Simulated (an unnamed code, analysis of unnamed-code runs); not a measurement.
# H_i (bond centre, by O) in Na2WO4 (Fd-3m): charge-transition levels and formation energies

Wanted: the transition levels of a hydrogen interstitial in Na2WO4 (Fd-3m), from a cell of 56 host atoms with 1 H put in.

Main program and level: unnamed code; place-levels on PBEsol runs: charge-transition levels and formation energies with image-charge correction and potential alignment at the atomic sites.

### 1. Starting point

The cell holds 57 atoms: 16 Na, 8 W, 32 O and 1 H. Its edges and angles: a = 9.109 Å, b = 9.109 Å, c = 9.109 Å, α = 90.0°, β = 90.0°, γ = 90.0°. It derives from Na2WO4 (space group Fd-3m). Nearest the centre at fractional (0.443, 0.443, 0.443): H57 at 0.00 Å, O53 at 0.89 Å, W24 at 0.90 Å, O52 at 2.25 Å, O47 at 2.25 Å, O42 at 2.25 Å, Na9 at 3.03 Å, Na1 at 3.03 Å.

Known beforehand: the electronic dielectric constant, 2.87, and the static one, 6.09, from a response run on this crystal (DFPT, PBEsol) at that run's own cell.

The cell's shortest repeat is 9.1 Å.

### 2. The runs of each charge state

Levels follow from differences of total energies between charge states, each relaxed by itself.

Each atom starts 0.05 Å or so off its site in a random direction: a symmetric start keeps its symmetry, and would miss off-centre moves and Jahn–Teller distortions. Forces are taken at the zone centre alone. The cell holds 1 electron fewer than the neutral one, with a uniform background that keeps it neutral on the whole.

The sampling was tested on the host first: at the k-points planned (1x1x1 Gamma-centred) its energy lies 0.003 eV an atom from the dense-mesh value, under the bound of 0.02 eV set for this test; that bounds the host's error, not the defect's.

One state's input; the others differ in charge, spin, start and seed, and in occupations where the table says so.

Input file qp1.relax_smeared/input.yaml:

```yaml
crystal:
  lattice:
    - [9.1091061, 0.0, 0.0]
    - [0.0, 9.1091061, 0.0]
    - [0.0, 0.0, 9.1091061]
  atoms:
    - { symbol: Na, position: [0.125, 0.375, 0.375] }
    - { symbol: Na, position: [0.125, 0.875, 0.875] }
[... 2 atom lines left out ...]
    - { symbol: Na, position: [0.375, 0.125, 0.375] }
[... 3 atom lines left out ...]
    - { symbol: Na, position: [0.375, 0.375, 0.125] }
[... 4 atom lines left out ...]
    - { symbol: Na, position: [0.125, 0.625, 0.625] }
    - { symbol: Na, position: [0.625, 0.125, 0.625] }
    - { symbol: Na, position: [0.625, 0.625, 0.125] }
    - { symbol: W, position: [0.25, 0.25, 0.75] }
    - { symbol: W, position: [0.25, 0.75, 0.25] }
[... 5 atom lines left out ...]
    - { symbol: W, position: [0.5, 0.5, 0.5] }
    - { symbol: O, position: [0.36328797, 0.13671203, 0.63671203] }
    - { symbol: O, position: [0.36328797, 0.63671203, 0.13671203] }
[... 2 atom lines left out ...]
    - { symbol: O, position: [0.13671203, 0.36328797, 0.63671203] }
[... 1 atom line left out ...]
    - { symbol: O, position: [0.63671203, 0.36328797, 0.13671203] }
[... 2 atom lines left out ...]
    - { symbol: O, position: [0.13671203, 0.63671203, 0.36328797] }
    - { symbol: O, position: [0.63671203, 0.13671203, 0.36328797] }
[... 6 atom lines left out ...]
    - { symbol: O, position: [0.38671203, 0.61328797, 0.61328797] }
[... 4 atom lines left out ...]
    - { symbol: O, position: [0.61328797, 0.38671203, 0.61328797] }
[... 4 atom lines left out ...]
    - { symbol: O, position: [0.61328797, 0.61328797, 0.38671203] }
    - { symbol: O, position: [0.38671203, 0.38671203, 0.38671203] }
[... 3 atom lines left out ...]
    - { symbol: H, position: [0.442943, 0.442943, 0.442943] }
  host:
    repeats: [1, 1, 1]
    atoms:
      - { symbol: Na, position: [0.125, 0.375, 0.375] }
      - { symbol: Na, position: [0.125, 0.875, 0.875] }
      # ... 54 more atoms of the perfect host
total_charge: 1
basis:
  ecutwfc: 420
  xc_grid: 2
hamiltonian:
  xc: pbesol
kpoints:
  mp_grid: { grid: [1, 1, 1] }
scf:
  occupations: { method: fermi_dirac, width: 0.01 }
  max_iter: 100
output:
  forces: true
  charged_corrections:
    epsilon: 2.87
    static_epsilon: 6.09
    defect_position: [0.442943, 0.442943, 0.442943]
relax:
  f_tol: 0.01
  max_steps: 80
  random_displacement: { amplitude: 0.05, seed: 2722 }
checkpoint:
  write: "../qp1.relax_smeared.run"
  compress: false
  write_wavefunctions: true
  write_every: 100000
```

The run is started by

```bash
> dft run input.yaml --threads 4 --pin off --max-ram 7536MiB --backend cpu --events-out ev --progress --plain --runs-dir out
```

The run of this state that the levels use, under PBEsol:

Input file qp1.point/input.yaml:

```yaml
crystal:
  checkpoint: "../qp1.relax_smeared.run"
  host: checkpoint
total_charge: 1
basis:
  ecutwfc: 420
  xc_grid: 2
hamiltonian:
  xc: pbesol
kpoints:
  mp_grid: { grid: [1, 1, 1] }
scf:
  occupations: { method: fermi_dirac, width: 0.01 }
  max_iter: 100
output:
  forces: true
  eigenvalues: true
  charged_corrections:
    epsilon: 2.87
    static_epsilon: 6.09
    defect_position: [0.442943, 0.442943, 0.442943]
  eigenstates: { localisation: true }
  populations: true
  band_densities: [{ bands: [v1, v1] }, { bands: [c1, c1] }]
  write_density: true
  write_potential: true
  volumetric_format: npy
checkpoint:
  read: "../qp1.relax_smeared.run"
  write: "../qp1.point.run"
  compress: false
  write_wavefunctions: false
  write_every: 100000
```

Relaxations under PBEsol at the zone centre alone; times on 4 threads of Arm Neoverse V2, shared host:

| charge | moment (μB) | occupations | outcome | steps | largest displacement against the far atoms (Å) | time |
| --- | --- | --- | --- | --- | --- | --- |
| 0 | 1 | fermi-dirac | converged | 18 | 1.61 | 2.4 min |
| +1 | 0 | fermi-dirac | converged | 17 | 1.69 | 59 s |

Single points under PBEsol at the zone centre alone; times on 4 threads of Arm Neoverse V2, shared host:

| charge | moment (μB) | occupations | outcome | time |
| --- | --- | --- | --- | --- |
| 0 | 1 | fermi-dirac | converged | 13 s |
| +1 | 0 | fermi-dirac | converged | 3.3 s |

Distances (Å) from H57 to the nearest atoms after relaxation with PBEsol:

| charge | moment (μB) | 1. | 2. | 3. | 4. | 5. | 6. |
| --- | --- | --- | --- | --- | --- | --- | --- |
| 0 | 1 | O 1.01 | O 1.74 | Na 2.14 | O 2.36 | W 2.42 | W 2.68 |
| +1 | 0 | O 1.06 | O 1.51 | Na 2.17 | W 2.37 | W 2.56 | O 2.69 |

### 3. Levels against the band edges, PBEsol

A charged cell interacts with its images and the background, and its potential has another zero than the host's. place-levels removes the first by a point-charge model, screened by the static dielectric constant since the ions have relaxed around the charge, and the second by comparing potentials at atoms far from the defect.

The host is a run of the defect-free crystal in the same cutoffs, grids and k-points, so that basis and sampling errors cancel in part in the differences. Its band edges come from a run of the primitive cell that searches the zone for them. Chemical potentials are energies per atom of H (H2 molecule), run with the same functional and cutoff.

Input file levels.point.yaml:

```yaml
host:
  run: host.point.run
  levels_from: { run: edges.point.run }
states: [q0_M1.point.run, qp1.point.run]
geometry_from:
  q0_M1.point.run: q0_M1.relax_smeared.run
  qp1.point.run: qp1.relax_smeared.run
  host.point.run: host.relax.run
chemical_potentials:
  H:
    energy: -15.609288
    dataset: "<sha256 of the dataset>"
epsilon: 2.87
static_epsilon: 6.09
vertical:
  - { from: qp1.point.run, to: qp1.point_neutral.run }
```

The run is started by

```bash
> dft place-levels levels.point.yaml -- --threads 4 --pin off --max-ram 7536MiB
```

Numbers of over 12 decimals in the logs are rounded to 6 here.

What it wrote:

```text
[... repeated set-up lines and file paths are left out, and long positions are rounded to six places ...]
(+1/0) 3.735 eV above the valence edge, 1.244 eV under the conduction edge
formation energy of charge +1: -1.931 eV with the Fermi level at the valence edge
formation energy of charge 0: +1.804 eV with the Fermi level at the valence edge
vertical +1 to 0: no energy, since no alignment is typed
  the change from vertical[0].from (qp1.point.run) to vertical[0].to (qp1.point_neutral.run): by its spins about the atoms it stands at 0.543 0.451 0.418, with an rms radius of about 3.3 Å (1.8 2.0 2.0 Å across the planes of the cell's vectors); [...]
  edges by pbesol of host.levels_from (edges.point.run), its mesh sampled to repeats of 32.21 Å (the valence edge -0.005 eV and the conduction edge -0.003 eV from those of the host's own run), gap 4.979 eV; the host is sampled to repeats of 9.11 Å
  the defect's cells are sampled to repeats of 9.11 Å, like sampling
  charge +1: -123674.9456 eV with its correction of +0.359 eV, at epsilon 6.09, aligned at sites: -0.0094 eV, mean over 24 atomic sites at or beyond 4.55 Å from the defect at [0.4429, 0.4429, 0.4429], with -0.006978 for the charge's moments and without [...]
  charge 0: +0.000 eV for its dipole among its images, +0.010 omitted
  of states[1] (qp1.point.run): it parts from the run at its places by a charge that spreads by about 2 Å along one vector (1.6 Å or more is wide), by the spins about the atoms, where the cell does not tell a trapped carrier from a band state. [...]
  of states[0] (q0_M1.point.run): its only k-point is the zone centre, where a defect's energies can be off by tenths of an eV or more: see "From the zone centre to a mesh" in the quickstart; [...]
  of vertical[0].from (qp1.point.run): its only k-point is the zone centre, where a defect's energies can be off by tenths of an eV or more: see "From the zone centre to a mesh" in the quickstart; [...]
  of vertical[0].to (qp1.point_neutral.run): its only k-point is the zone centre, where a defect's energies can be off by tenths of an eV or more: see "From the zone centre to a mesh" in the quickstart; [...]
```

Wall time 0.18 s (4 threads of Arm Neoverse V2, shared host).

Levels between the charges placed, in eV above the valence top:

|  | gap (eV) | (+1/0) |
| --- | --- | --- |
| PBEsol | 4.98 | 3.73 |

Corrections by state:

| charge | moment (μB) | image terms and alignment (eV) | band filling (eV) | ε used | over the lowest of its charge, as the program ranks them, band filling apart (eV) |
| --- | --- | --- | --- | --- | --- |
| +1 | 0.0 | 0.359 | - | 6.09 | 0.000 |
| 0 | 1.0 | 0.000 | - | - | 0.000 |

The charged structures listed were also run neutral, and place-levels reads from each pair, by the potential or the spins, how wide the charge is by which they differ; that can be the carrier of either run.

| charge | rms radius (Å) | spread where it is widest against the cell (Å) | wide from (Å) | reading |
| --- | --- | --- | --- | --- |
| +1 | 3.3 | 1.95 | 1.58 | wide |

The neutral runs of these pairs need not share the spin of the lowest neutral state, and very wide values only mean spread over the cell.

From the program's caveats on the states, each cut to its opening words:

- charge +1: it parts from the run at its places by a charge that spreads by about 2 Å along one vector (1.6 Å or more is wide), by the spins about the atoms, where the [...]
- charge +1, 0 (1 μB): its only k-point is the zone centre, where a defect's energies can be off by tenths of an eV or more
- charge +1: its alignment with the host at atomic sites is doubtful: the mean over the far sites moves by +0.0840 eV from their farther parts to their nearer, more than [...]
- charge +1: its displacements don't fall off away from the defect: farther atoms stand 0.045 Å off the host's places
- charge 0 (1 μB): its displacements don't fall off away from the defect: farther atoms stand 0.032 Å off the host's places
- charge 0 (1 μB): flagged: stability check not made

Chemical potentials of the elements' reference phases, run alike. Formation energy by charge state (elemental references; gap 4.98 eV):

| charge | at valence top (eV) | at conduction bottom (eV) | correction included (eV) |
| --- | --- | --- | --- |
| +1 | -1.93 | 3.05 | 0.36 |
| 0 | 1.80 | 1.80 | 0.00 |

| Fermi level (eV) | lowest formation energy (eV) |
| --- | --- |
| 0.00 | -1.93 |
| 0.45 | -1.48 |
| 0.90 | -1.03 |
| 1.36 | -0.57 |
| 1.81 | -0.12 |
| 2.26 | 0.33 |
| 2.72 | 0.79 |
| 3.17 | 1.24 |
| 3.62 | 1.69 |
| 4.07 | 1.80 |
| 4.53 | 1.80 |
| 4.98 | 1.80 |

### 4. What came out

```json
{
 "gap of the host": "4.98 eV (PBEsol)",
 "level (plus 1/0)": "3.73 eV above the valence top",
 "lowest of the charges placed, just above the valence top (0.02 eV)": "+1",
 "lowest of the charges placed, just below the conduction bottom (0.02 eV)": "0",
 "lowest formation energy at mid-gap of the charges run, elemental references": "0.56 eV"
}
```

In words: Of the charges placed (0 and +1), the lowest changes at 3.73 eV (+1/0) above the valence top, in a gap of 4.98 eV. Charges above +1 and below 0 were not placed, so these runs say nothing of levels that involve them. States placed: +1 at 0 μB; 0 at 1 μB. Other spin states or structures, where not listed, weren't placed. At charge 0 and +1 the atom put in ends up to 1.7 Å from its starting place, so the name tells the start alone and the levels can join different sites. H is taken at its element; compounds, which aren't counted here, bound the chemical potentials and would shift these formation energies. The program doubts the alignment of potentials for at least one state, a sign that the cell is small. Limits: sampling at the zone centre alone can move energies of charged and open-shell states by tenths of an eV or more in cells of this size; PBEsol makes the gap too small and tends to spread out bound carriers; where a gas molecule sets a chemical potential or the host's formation energy, its binding is uncorrected; spin–orbit coupling, which can matter with heavy atoms, is left out.

[Logs are printed without paths, hosts, clocks, repeated set-up lines and the standing remarks that a program may print on its own settings, such as how far it seeks lower states.]

[Hosts, paths, dates, database ids (printed as entryN), source tags and the programs' standing remarks are cut or masked in the printed files.]

[Where a table of states has a column of steps, it counts the stored structures, which are thinned; the runs took as many ionic steps or more.]

[A defect's name tells the site on which it was built; relaxed atoms can leave that site.]

[For some hosts the program warned that the k-mesh of the response run may be too coarse for force constants and the static dielectric constant; such warnings are not shown here.]
